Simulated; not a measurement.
# Do the potentials matter for GW? AlN (P6_3mc) at Γ

Aim: G0W0 levels of AlN (P6_3mc) at Γ with PAW set soft_1, hard PAW, norm-conserving and all-electron data.

Calculated with an electronic-structure code; G0W0 on PBE, plane waves, several kinds of atomic data.

This is a report of a sequence of runs, with most program output left out.

The database entry behind the starting cell differs from later determinations by our own check (inner coordinate u about 0.002 short), so it need not match the best structure at ambient conditions.

## 1. Set-up

The structure is hexagonal, space group P6_3mc (No. 186). Conventional cell: a = 3.113 Å, b = 3.113 Å, c = 4.981 Å, α = 90.00°, β = 90.00°, γ = 120.00°. Al has 4 N at 1.89 Å nearest. Nearest to N lie 4 Al at 1.89 Å. Farther neighbours and most contacts between anions are not listed.

The cell and positions come from the Crystallography Open Database and are kept as given unless a step says otherwise.

## 2. PAW set soft_1 data

Now the one-shot GW correction: screening in the RPA, then the self-energy of the levels asked for. This step takes PAW set soft_1 files.

This step: G0W0 on PBE, plane waves, PAW; PAW set soft_1.

input.yaml

```yaml
crystal:
  lattice:
    - [3.113, 0.0, 0.0]
    - [-1.5565, 2.695937082, 0.0]
    - [0.0, 0.0, 4.981]
  atoms:
    - { symbol: Al, position: [0.3333333333, 0.6666666667, 0.0] }
    - { symbol: Al, position: [0.6666666667, 0.3333333333, 0.5] }
    - { symbol: "N", position: [0.3333333333, 0.6666666667, 0.38] }
    - { symbol: "N", position: [0.6666666667, 0.3333333333, 0.88] }
kpoints:
  mp_grid: { grid: [6, 6, 4] }
hamiltonian:
  xc: pbe
  pseudopotentials: { kind: paw, paw: { folder: soft_1 } }
scf:
  occupations: { method: fixed }
gw:
  n_empty_bands: 174
  ecut_chi: 150.0
  qp_bands: [v6, c3]
  qp_kpoints: [[0, 0, 0]]
  screening: { model: contour_deformation }
```

Command:

```
> dft run input.yaml --threads 3 --pin off --max-ram 92160MiB --backend cuda --events-out ev --progress --plain --runs-dir out --devices 1 --max-vram 13GiB
```

Run time: 8 s. Hardware: 1 × NVIDIA H100 80GB HBM3 (shared by 6 runs) with 3 threads of AMD EPYC 7R13 (Zen 3), shared host; peak memory 1.1 GiB; 13 s of CPU time.

This step gave:

```yaml
bands_summed: 182
rpa_eps_infinity_on_this_mesh_eigenvalues: 4.223, 4.223, 4.373
plane_waves_in_the_screening_matrix: 159
q_points_in_the_mesh: 144
least_direct_g0w0_gap_on_the_computed_points: 5.868 eV
```

## 3. Hard PAW data

This step: G0W0 on PBE, plane waves, PAW.

Changes to input.yaml since step 2:

```diff
@@ -14,3 +14,3 @@
   xc: pbe
-  pseudopotentials: { kind: paw, paw: { folder: soft_1 } }
+  pseudopotentials: { kind: paw, source: dft }
 scf:
```

The job ended after 12 s (1 × NVIDIA H100 80GB HBM3 (shared by 6 runs) with 3 threads; peak memory 1.3 GiB; 20 s of CPU time).

Numbers from this step:

* bands summed: 190
* RPA ε∞ on this mesh (eigenvalues): 4.260, 4.260, 4.408
* plane waves in the screening matrix: 159
* q-points in the mesh: 144
* least direct G0W0 gap on the computed points: 5.826 eV

## 4. Norm-conserving data

This step: G0W0 on PBE, plane waves, norm-conserving pseudopotentials.

Changes to input.yaml since step 3:

```diff
@@ -14,3 +14,3 @@
   xc: pbe
-  pseudopotentials: { kind: paw, source: dft }
+  pseudopotentials: { kind: nc }
 scf:
```

Run time: 13 s. Hardware: 1 × NVIDIA H100 80GB HBM3 (shared by 6 runs) with 3 threads; peak memory 1.3 GiB.

Numbers from this step:

| Property | Result |
| --- | --- |
| bands summed | 182 |
| RPA ε∞ on this mesh (eigenvalues) | 4.235, 4.235, 4.382 |
| plane waves in the screening matrix | 159 |
| least direct G0W0 gap on the computed points | 5.867 eV |

## 5. All-electron data

This step: G0W0 on PBE, plane waves, all-electron datasets made for the crystal.

Changes to input.yaml since step 4:

```diff
@@ -14,3 +14,3 @@
   xc: pbe
-  pseudopotentials: { kind: nc }
+  pseudopotentials: { kind: all_electron }
 scf:
```

Run time: 30 s. Hardware: 1 × NVIDIA H100 80GB HBM3 (shared by 6 runs) with 3 threads; peak memory 2.3 GiB.

Numbers from this step:

| Item | Value |
| --- | --- |
| bands summed | 194 |
| RPA ε∞ on this mesh (eigenvalues) | 4.269, 4.269, 4.417 |
| plane waves in the screening matrix | 159 |
| least direct G0W0 gap on the computed points | 5.815 eV |

## 6. The levels at Γ

PBE levels at Γ, in eV from the top filled level at Γ, which need not be the valence top:

| band | PAW set soft_1 | hard PAW | norm-conserving | all-electron |
| --- | --- | --- | --- | --- |
| v6 | -5.961 | -5.973 | -5.980 | -5.973 |
| v5 | -0.828 | -0.831 | -0.833 | -0.831 |
| v4 | -0.828 | -0.831 | -0.833 | -0.831 |
| v3 | -0.179 | -0.179 | -0.180 | -0.179 |
| v2 | -0.179 | -0.179 | -0.180 | -0.179 |
| v1 | 0.000 | 0.000 | 0.000 | 0.000 |
| c1 | 4.213 | 4.221 | 4.214 | 4.220 |
| c2 | 6.669 | 6.663 | 6.647 | 6.663 |
| c3 | 10.615 | 10.613 | 10.608 | 10.611 |

G0W0 levels at Γ, in eV from the top filled level at Γ, which need not be the valence top:

| band | PAW set soft_1 | hard PAW | norm-conserving | all-electron |
| --- | --- | --- | --- | --- |
| v6 | -6.295 | -6.325 | -6.307 | -6.320 |
| v5 | -0.940 | -0.942 | -0.945 | -0.942 |
| v4 | -0.940 | -0.942 | -0.945 | -0.942 |
| v3 | -0.210 | -0.209 | -0.210 | -0.209 |
| v2 | -0.210 | -0.209 | -0.210 | -0.209 |
| v1 | 0.000 | 0.000 | 0.000 | 0.000 |
| c1 | 5.868 | 5.826 | 5.867 | 5.816 |
| c2 | 8.419 | 8.343 | 8.407 | 8.319 |
| c3 | 12.563 | 12.528 | 12.550 | 12.523 |

Times are wall times on 1 × NVIDIA H100 80GB HBM3 (shared by 6 runs) with 3 threads of AMD EPYC 7R13 (Zen 3), shared host, good to a factor of about two.

| data | cutoff (eV) | plane waves | electrons | time | host memory (GiB) |
| --- | --- | --- | --- | --- | --- |
| PAW set soft_1 | 420 | 809 | 16.0 | 8 s | 1.1 |
| hard PAW | 900 | 2587 | 32.0 | 12 s | 1.3 |
| norm-conserving | 1240 | 4127 | 16.0 | 13 s | 1.3 |
| all-electron | 2640 | 12899 | 40.0 | 30 s | 2.3 |

## 7. What came out

* PAW set soft_1: direct gap at Γ 5.87 eV (start 4.21 eV)
* hard PAW: direct gap at Γ 5.83 eV (start 4.22 eV)
* norm-conserving: direct gap at Γ 5.87 eV (start 4.21 eV)
* all-electron: direct gap at Γ 5.82 eV (start 4.22 eV)
* settings: 6×6×4 mesh, 174 empty bands, screening to 150 eV

**Reading.** Against the all-electron run, the direct G0W0 gap at Γ differs by +0.05 eV (PAW set soft_1), +0.01 eV (hard PAW) and +0.05 eV (norm-conserving), and the starting gap by −0.01, +0.001 and −0.01 eV. The largest difference in any level is +0.10 eV, for c2 on PAW set soft_1 data. All runs share mesh, empty bands and screening cutoff, which are modest; harder data converge more slowly in bands, so part of the differences is basis error.

[Paths, hosts, dates, memory and timing lines, banners, echoed tables and standing remarks are left out of the program output.]

[Logs are printed without paths, hosts, clocks, repeated set-up lines and the standing remarks that a program may print on its own settings, such as how far it seeks lower states.]

[Runs of the session that timed out or met a known fault of the program may be left out.]

[Cells called generated may have been cut or substituted from an entry of the Crystallography Open Database or the Materials Project.]

[Hosts, paths, dates, database ids (printed as entryN), source tags and the programs' standing remarks are cut or masked in the printed files.]
